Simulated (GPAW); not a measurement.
# Angle-resolved view of the (001) face of hcp Tl (6-atom slab), part 2 of 4

How far below the vacuum do the levels of the (001) face of hcp Tl (6-atom slab) lie, and where along the normal do they sit? Spin–orbit coupling is left out of the bands unless a step names it.

GPAW 26.7.0; DFT, PBEsol, PAW datasets of GPAW, plane waves, scalar-relativistic.

So far: Starting point; The crystal that the slab is cut from.

### 3. Relaxing the atoms

System of this step: Tl. The cell holds 6 atoms: 6 Tl. Its edges and angles: a = 3.456 Å, b = 3.456 Å, c = 29.812 Å, α = 90.0°, β = 90.0°, γ = 120.0°. It derives from Tl. How the cell was made: stoichiometric; both faces alike. Regions: L1, 1 atom (1 Tl); L2, 1 atom (1 Tl); L3, 1 atom (1 Tl); rest, 3 atoms (3 Tl). Vacuum lies along c.

The cut or typed positions aren't at rest, and spectra shift with geometry, so the relaxation comes first. 2 atoms are held to stand for the bulk.

run.py reads:

```python
import json
import numpy as np
from ase import Atoms
from ase.parallel import paropen
from gpaw import GPAW, PW, FermiDirac, Mixer, MixerDif, setup_paths
from ase.constraints import FixAtoms
from ase.optimize import BFGS

setup_paths.insert(0, '.')
atoms = Atoms(['Tl', 'Tl', 'Tl', 'Tl', 'Tl', 'Tl'],
              cell=[[3.456, 0.0, 0.0], [-1.728, 2.992984, 0.0], [0.0, 0.0, 29.8125]],
              scaled_positions=[[0.333333, 0.666667, 0.731656], [0.666667, 0.333333, 0.638994], [0.333333, 0.666667, 0.546331], [0.666667, 0.333333, 0.453669], [0.333333, 0.666667, 0.361006], [0.666667, 0.333333, 0.268344]],
              pbc=(True, True, True))
params = dict(mode=PW(420),
              xc='PBEsol',
              kpts={'size': (12, 12, 1), 'gamma': True},
              occupations=FermiDirac(0.05),
              nbands=-8,
              maxiter=200,
              txt='gs.txt',
              mixer=Mixer(0.05, 8, 80))
atoms.set_constraint(FixAtoms([2, 3]))
atoms.calc = calc = GPAW(**params)
opt = BFGS(atoms, trajectory='relax.traj', logfile='relax.log')
done = opt.run(fmax=0.03, steps=45)
atoms.get_potential_energy()
ef = calc.get_fermi_level()
nk, ns = len(calc.get_ibz_k_points()), calc.get_number_of_spins()
out = dict(free=atoms.get_potential_energy(force_consistent=True), ef=ef, nel=calc.get_number_of_electrons(), cell=atoms.cell[:], frac=atoms.get_scaled_positions(wrap=False),
           eig=[[calc.get_eigenvalues(k, s) for k in range(nk)] for s in range(ns)], forces=atoms.get_forces(apply_constraint=False), done=bool(done))
out['v'] = calc.get_electrostatic_potential().mean(axis=(0, 1))
with paropen('out.json', 'w') as f:
    json.dump(out, f, default=lambda a: a.tolist())
```

Command:

```console
> gpaw-setup -f PBEsol Tl > setup.log
> OMP_NUM_THREADS=1 mpirun -n 4 gpaw python run.py > run.log
```

Numbers of over 12 decimals in the logs are rounded to 6 here.

Output:

```text
__  _  _
 | _ |_)|_||  |
 |__||  | ||/\| - 26.7.0

units:  Angstrom and eV
cores:  4
OpenMP: True

Versions:

Paths:

Git-hashes:

OMP_NUM_THREADS: 1

Environment variables:
  GPAW_CPUPY:          False
  GPAW_DEBUG:          False
  GPAW_MPI_BACKEND:    cgpaw
  GPAW_MPI_OPTIONS:    None
  GPAW_NO_C_EXTENSION: False
  GPAW_NO_GPU_MPI:     False
  GPAW_TRACE:          False
  GPAW_USE_GPUS:       False

Input parameters:
  mode=PW(ecut=420.0),
  kpts=MonkhorstPack(size=(12, 12, 1), gamma=True),
  maxiter=200,
  mixer=Pulay(name='pulay', nmaxold=8, beta=0.05, weight=80, sigma=0.015, g_ss=None),
  nbands=-8,
  occupations=Occupations(name='fermi-dirac', width=0.05, fixmagmom=False),
  xc=XC(name='PBEsol')

Diagonalizing LCAO Hamiltonian
Converting LCAO to pw mode

        Tl

           Tl

        Tl

           Tl

        Tl

           Tl

Atoms  # Å, Bohr magnetons
|   | symbol |         x |        y |         z |    initial magnetic moments |
|---|--------|-----------|----------|-----------|-----------------------------|
| 0 |     Tl | -0.000002 | 1.995324 | 21.812494 | ( 0.0000,  0.0000,  0.0000) |
| 1 |     Tl |  1.728002 | 0.997660 | 19.050009 | ( 0.0000,  0.0000,  0.0000) |
| 2 |     Tl | -0.000002 | 1.995324 | 16.287493 | ( 0.0000,  0.0000,  0.0000) |
| 3 |     Tl |  1.728002 | 0.997660 | 13.525007 | ( 0.0000,  0.0000,  0.0000) |
| 4 |     Tl | -0.000002 | 1.995324 | 10.762491 | ( 0.0000,  0.0000,  0.0000) |
| 5 |     Tl |  1.728002 | 0.997660 |  8.000006 | ( 0.0000,  0.0000,  0.0000) |

Unit cell  # Å
| periodic |         x |        y |         z |   lengths |     angles |
|----------|-----------|----------|-----------|-----------|------------|
|      yes |  3.456000 | 0.000000 |  0.000000 |  3.456000 |  90.000000 |
|      yes | -1.728000 | 2.992984 |  0.000000 |  3.456000 |  90.000000 |
|      yes |  0.000000 | 0.000000 | 29.812500 | 29.812500 | 119.999998 |

Number of symmetries: 2
Symmetry operations  # r_c * U_cc + t_c -> r_c
|   | kind |            matrix            |
|---|------|------------------------------|
| 0 |  E   |  1, 0, 0,  0, 1, 0,  0, 0, 1 |
| 1 |  i   | -1, 0, 0,  0,-1, 0,  0, 0,-1 |

BZ-sampling:
  Number of BZ points: 144
  Number of IBZ points: 74

  Monkhorst-Pack size: [12, 12, 1]
  Monkhorst-Pack shift: [0.041667, 0.041667, 0.0]

K-points  # in reciprocal-cell coordinates
|     |                                coordinates |     weight |
|-----|--------------------------------------------|------------|
|   0 | ( -0.00000000,  -0.00000000,   0.00000000) | 0.00694444 |
|   1 | ( -0.00000000,   0.08333333,   0.00000000) | 0.01388889 |
|   2 | ( -0.00000000,   0.16666667,   0.00000000) | 0.01388889 |
|   3 | ( -0.00000000,   0.25000000,   0.00000000) | 0.01388889 |
|   4 | ( -0.00000000,   0.33333333,   0.00000000) | 0.01388889 |
|   5 | ( -0.00000000,   0.41666667,   0.00000000) | 0.01388889 |
|   6 | ( -0.00000000,   0.50000000,   0.00000000) | 0.00694444 |
|   7 | (  0.08333333,  -0.41666667,   0.00000000) | 0.01388889 |
|   8 | (  0.08333333,  -0.33333333,   0.00000000) | 0.01388889 |
|   9 | (  0.08333333,  -0.25000000,   0.00000000) | 0.01388889 |
| ... |                                            |            |
|  73 | (  0.50000000,   0.50000000,   0.00000000) | 0.00694444 |

Plane wave coefficients: 6068
Cutoff: 420.0 eV

Spin-components: 1 (collinear spins)
Bands:           47
Projectors:      36
Spin-degeneracy: 2
Datatype:        complex128

  Storage: CPU
  Wave functions: 331_717_728 bytes (82_929_432 per core)
  Projectors: 148_214_304 bytes (37_053_576 per core)

Parallelization:
  kpt:    4
  domain: 1
  band:   1

Density:
  Valence electrons: 78.0
  Components: 1
  Grid points: [ 18  18 144]
  Charge: 0.0  # |e|

Potential:
  Grid points: [ 18  18 144]

species:
  Tl:
    name:    Thallium
    Z:       81.0
    valence: 13
    core:    68
    charge:  0.0  # [|e|]
    compensation charges:
      type: gauss
      rc: 0.38  # [Å]
      lmax: 2
    cutoffs:
      filter: 2.11  # [Å]
      core: 2.55  # [Å]
    projectors
    | kind |    occ | energy [eV] | rcut [Å] |
    |------|--------|-------------|----------|
    |   6s |  2.000 |      -9.544 |    1.212 |
    |   6p |  1.000 |      -2.370 |    1.270 |
    |   5d | 10.000 |     -15.510 |    1.191 |
    |    s |        |      17.668 |    1.212 |
    |    p |        |      24.841 |    1.270 |
    |    d |        |      11.702 |    1.191 |

    Using partial waves for Tl as LCAO basis

Reference energy: -3299378.989129  # eV

eigensolver:
  PPCG
  Converge bands: occupied
  niter=2

density mixing:
  Pulay-Mixer
  Linear mixing parameters: 0.05
  Old densities: 8
  Fourier metric: weight=80, sigma=0.015

occupation numbers:
  Fermi-Dirac:
    width: 0.0500  # eV

poisson solver:
  ecut: 3360.0  # eV

xc functional:
  name: PBEsol with 2 nearest neighbor stencil

Initialization done in: 4.154 s

convergence criteria:
- Maximum [total energy] change in last 3 cyles: 0.0005 eV / valence electron
- Maximum integral of absolute [dens]ity change: 0.0001 electrons / valence electron
- Maximum integral of absolute [eigenst]ate change: 4e-08 eV^2 / valence electron
maximum number of iterations: 200

SCF iterations
|iter     |     time |      energy | eigst |  dens |
|---------|----------|-------------|-------|-------|
|iter:   1|       0s |  -16.810427 | -0.47 |       |
|iter:   2|       5s |  -16.764473 | -2.14 | -1.55 |
|iter:   3|      10s |  -16.727279 | -3.13 | -1.60 |
|iter:   4|      15s |  -16.557803 | -1.95 | -1.63 |
|iter:   5|      20s |  -16.553287 | -3.58 | -2.02 |
|iter:   6|      25s |  -16.553194c| -3.23 | -2.08 |
|iter:   7|      30s |  -16.548125c| -3.96 | -2.21 |
|iter:   8|      35s |  -16.547326c| -4.35 | -2.61 |
|iter:   9|      40s |  -16.547406c| -4.96 | -2.97 |
|iter:  10|      45s |  -16.547441c| -5.33 | -3.42 |
|iter:  11|      50s |  -16.547476c| -5.32 | -3.65 |
|iter:  12|      55s |  -16.547455c| -5.93 | -3.70 |
|iter:  13|      60s |  -16.547457c| -6.76 | -4.32c|
|iter:  14|      65s |  -16.547457c| -7.35 | -4.33c|
|iter:  15|      69s |  -16.547460c| -7.15 | -4.38c|
|iter:  16|      75s |  -16.547459c| -7.46c| -4.41c|

Converged in 16 steps
SCF loop duration: 79.655 s (4.978 s/step)
Energy contributions relative to reference atoms: (reference = -3299378.989129)

Energy contributions:
  Kinetic:          20.099791
  Coulomb:         -19.069276
  Zero:              0.983107
  External:          0.000000
  Xc:              -18.548993
  Entropy:          -0.024176
  Spinorbit:         0.000000
  ----------------------------
[...]
|---------|----------|-------------|-------|-------|
|iter:   1|     157s |  -16.609929 | -2.79 |       |
|iter:   2|     162s |  -16.558136 | -3.07 | -2.11 |
|iter:   3|     167s |  -16.550280 | -4.46 | -2.60 |
|iter:   4|     172s |  -16.549922c| -4.79 | -3.17 |
|iter:   5|     177s |  -16.550160c| -5.28 | -3.41 |
|iter:   6|     182s |  -16.549803c| -5.43 | -3.32 |
|iter:   7|     187s |  -16.549817c| -6.45 | -3.85 |
|iter:   8|     192s |  -16.549784c| -6.72 | -3.95 |
|iter:   9|     197s |  -16.549805c| -7.24 | -4.20c|
|iter:  10|     202s |  -16.549797c| -7.26 | -4.32c|
|iter:  11|     204s |  -16.549796c| -8.24c| -4.81c|

Converged in 11 steps
SCF loop duration: 52.033 s (4.730 s/step)
Energy contributions relative to reference atoms: (reference = -3299378.989129)

Energy contributions:
  Kinetic:          20.121714
  Coulomb:         -19.003959
  Zero:              0.965896
  External:          0.000000
  Xc:              -18.621147
  Entropy:          -0.024600
  Spinorbit:         0.000000
  ----------------------------
  Free energy:     -16.562096
  Extrapolated:    -16.549796

dipole moment: (-0.000056, -0.000097, -0.000966)  # |e|*Ang

Fermi level: 2.296
Eigenvalues  # (at kpt = [-0.000, -0.000, 0.000])
| band index |      eig [eV] | occ [0-2] |
|------------|---------------|-----------|
[...]
|        ... |               |           |
[...]
No gap
No difference between direct/indirect transitions

Forces  # eV/Ang
|        x |        y |        z |
|----------|----------|----------|
[...]
Force computation time: 0.465  # s

[...]
Tl

           Tl

Atoms  # Å, Bohr magnetons
|   | symbol |         x |        y |         z |    initial magnetic moments |
|---|--------|-----------|----------|-----------|-----------------------------|
[...]
| 4 |     Tl |  0.000000 | 1.995323 | 10.801283 | ( 0.0000,  0.0000,  0.0000) |
| 5 |     Tl |  1.728001 | 0.997661 |  8.014906 | ( 0.0000,  0.0000,  0.0000) |

Unit cell  # Å
| periodic |         x |        y |         z |   lengths |     angles |
|----------|-----------|----------|-----------|-----------|------------|
|      yes |  3.456000 | 0.000000 |  0.000000 |  3.456000 |  90.000000 |
|      yes | -1.728000 | 2.992984 |  0.000000 |  3.456000 |  90.000000 |
|      yes |  0.000000 | 0.000000 | 29.812500 | 29.812500 | 119.999998 |

Initialization done in: 0.735 s

convergence criteria:
- Maximum [total energy] change in last 3 cyles: 0.0005 eV / valence electron
- Maximum integral of absolute [dens]ity change: 0.0001 electrons / valence electron
- Maximum integral of absolute [eigenst]ate change: 4e-08 eV^2 / valence electron
maximum number of iterations: 200

SCF iterations
|iter     |     time |      energy | eigst |  dens |
|---------|----------|-------------|-------|-------|
|iter:   1|     210s |  -16.549907c| -5.37 |       |
|iter:   2|     215s |  -16.549944c| -6.13 | -3.61 |
|iter:   3|     220s |  -16.549916c| -7.19 | -3.92 |
|iter:   4|     225s |  -16.549915c| -6.60 | -4.17c|
|iter:   5|     230s |  -16.549912c| -7.43c| -4.65c|

Converged in 5 steps
SCF loop duration: 24.501 s (4.900 s/step)
Energy contributions relative to reference atoms: (reference = -3299378.989129)

Energy contributions:
  Kinetic:          20.123191
  Coulomb:         -18.998268
  Zero:              0.965919
  External:          0.000000
  Xc:              -18.628461
  Entropy:          -0.024586
  Spinorbit:         0.000000
  ----------------------------
  Free energy:     -16.562205
  Extrapolated:    -16.549912

dipole moment: (-0.000334, -0.000579, -0.005763)  # |e|*Ang

Fermi level: 2.298
Eigenvalues  # (at kpt = [-0.000, -0.000, 0.000])
| band index |      eig [eV] | occ [0-2] |
|------------|---------------|-----------|
[...]
|        ... |               |           |
[...]
No gap
No difference between direct/indirect transitions

Forces  # eV/Ang
|        x |        y |        z |
|----------|----------|----------|
[...]
|  0.00000 | -0.00000 | -0.02275 |  # Tl   4
| -0.00000 |  0.00000 |  0.04916 |  # Tl   5

Force computation time: 0.472  # s

        Tl

           Tl

        Tl

           Tl

        Tl

           Tl

Atoms  # Å, Bohr magnetons
|   | symbol |         x |        y |         z |    initial magnetic moments |
|---|--------|-----------|----------|-----------|-----------------------------|
| 0 |     Tl | -0.000001 | 1.995323 | 21.794968 | ( 0.0000,  0.0000,  0.0000) |
| 1 |     Tl |  1.728001 | 0.997661 | 19.017268 | ( 0.0000,  0.0000,  0.0000) |
| 2 |     Tl | -0.000002 | 1.995324 | 16.287493 | ( 0.0000,  0.0000,  0.0000) |
| 3 |     Tl |  1.728002 | 0.997660 | 13.525007 | ( 0.0000,  0.0000,  0.0000) |
| 4 |     Tl | -0.000001 | 1.995323 | 10.795232 | ( 0.0000,  0.0000,  0.0000) |
| 5 |     Tl |  1.728001 | 0.997661 |  8.017532 | ( 0.0000,  0.0000,  0.0000) |

Unit cell  # Å
| periodic |         x |        y |         z |   lengths |     angles |
|----------|-----------|----------|-----------|-----------|------------|
|      yes |  3.456000 | 0.000000 |  0.000000 |  3.456000 |  90.000000 |
|      yes | -1.728000 | 2.992984 |  0.000000 |  3.456000 |  90.000000 |
|      yes |  0.000000 | 0.000000 | 29.812500 | 29.812500 | 119.999998 |

Initialization done in: 0.734 s

convergence criteria:
- Maximum [total energy] change in last 3 cyles: 0.0005 eV / valence electron
- Maximum integral of absolute [dens]ity change: 0.0001 electrons / valence electron
- Maximum integral of absolute [eigenst]ate change: 4e-08 eV^2 / valence electron
maximum number of iterations: 200

SCF iterations
|iter     |     time |      energy | eigst |  dens |
|---------|----------|-------------|-------|-------|
|iter:   1|     236s |  -16.555590c| -3.78 |       |
|iter:   2|     241s |  -16.550822c| -4.25 | -2.66 |
|iter:   3|     246s |  -16.550567c| -5.59 | -3.14 |
|iter:   4|     251s |  -16.550421c| -5.18 | -3.35 |
|iter:   5|     256s |  -16.550455c| -5.83 | -3.81 |
|iter:   6|     261s |  -16.550402c| -6.52 | -3.83 |
|iter:   7|     266s |  -16.550408c| -7.48c| -4.24c|

Converged in 7 steps
SCF loop duration: 34.726 s (4.961 s/step)
Energy contributions relative to reference atoms: (reference = -3299378.989129)

Energy contributions:
  Kinetic:          20.117637
  Coulomb:         -18.986634
  Zero:              0.965975
  External:          0.000000
  Xc:              -18.635159
  Entropy:          -0.024453
  Spinorbit:         0.000000
  ----------------------------
  Free energy:     -16.562634
  Extrapolated:    -16.550408

dipole moment: (-0.000318, -0.000550, -0.005482)  # |e|*Ang

Fermi level: 2.297
Eigenvalues  # (at kpt = [-0.000, -0.000, 0.000])
| band index |      eig [eV] | occ [0-2] |
|------------|---------------|-----------|
[...]
|        ... |               |           |
[...]
|         39 |         4.910 |     0.000 |
|         40 |         5.692 |     0.000 |
|         41 |         6.489 |     0.000 |
|         42 |         6.684 |     0.000 |
|         43 |         8.412 |     0.000 |
|         44 |         8.462 |     0.000 |
|         45 |        10.315 |     0.000 |
|         46 |        10.315 |     0.000 |

No gap
No difference between direct/indirect transitions

Forces  # eV/Ang
|        x |        y |        z |
|----------|----------|----------|
|  0.00000 | -0.00000 | -0.02858 |  # Tl   0
| -0.00000 |  0.00000 | -0.00978 |  # Tl   1
|  0.00000 | -0.00000 |  0.02416 |  # Tl   2
| -0.00000 |  0.00000 | -0.02416 |  # Tl   3
|  0.00000 | -0.00000 |  0.00978 |  # Tl   4
| -0.00000 |  0.00000 |  0.02858 |  # Tl   5

Force computation time: 0.490  # s

timing:  # [seconds]
  Total:  276.083  # ━━━━━━━━━━━━━━━━━━━━━━━━━━━━━━━━━━━━━━━━━━━━━━━━━━━━━━━━
  Init:     3.903  # ━
  SCF:    265.018  # ━━━━━━━━━━━━━━━━━━━━━━━━━━━━━━━━━━━━━━━━━━━━━━━━━━━━━━
  Forces:   2.881  # ╸
  Move:     3.716  # ━

Max RSS: 347.105  # MiB
```

Run time: 4.6 min. Hardware: 4 MPI ranks of Intel Xeon 6975P-C (Granite Rapids), shared host.

Step by step:

| step | energy less that of the first step (eV) | largest force (eV/Å) |
| --- | --- | --- |
| 1 | 0.0000 | 0.0628 |
| 2 | -0.0001 | 0.0590 |
| 3 | -0.0019 | 0.0457 |
| 4 | -0.0023 | 0.0625 |
| 5 | -0.0025 | 0.0492 |
| 6 | -0.0029 | 0.0286 |

The atoms that moved most (Å):

| atom | dx | dy | dz | length |
| --- | --- | --- | --- | --- |
| Tl2 | 0.000 | 0.000 | -0.033 | 0.033 |
| Tl5 | 0.000 | 0.000 | 0.033 | 0.033 |
| Tl1 | 0.000 | 0.000 | -0.018 | 0.018 |
| Tl6 | 0.000 | 0.000 | 0.018 | 0.018 |

The relaxed structure:

```
Tl
1.0
     3.45600    0.00000    0.00000
    -1.72800    2.99298    0.00000
     0.00000    0.00000   29.81250
Tl
6
Cartesian
  0.0000 1.9953 21.7950
  1.7280 0.9977 19.0173
  0.0000 1.9953 16.2875
  1.7280 0.9977 13.5250
  0.0000 1.9953 10.7952
  1.7280 0.9977 8.0175
```

Numbers from this step:

- free energy: -16.56 eV
- Fermi energy: 2.297 eV
- work function, upper face: 3.759 eV
- work function, lower face: 3.759 eV

The relaxation ends 0.5 meV an atom lower, with a reported largest force of 0.029 eV/Å.

(Continued in part 3 of 4.)

[Logs are printed without paths, hosts, clocks, repeated set-up lines and the standing remarks that a program may print on its own settings, such as how far it seeks lower states.]

[Hosts, paths, dates, database ids (printed as entryN), source tags and the programs' standing remarks are cut or masked in the printed files.]

[Maps of the electrostatic potential energy from the unnamed code leave out the sawtooth potential of an applied field or a dipole correction, so their vacuum need not be flat; work functions include it.]
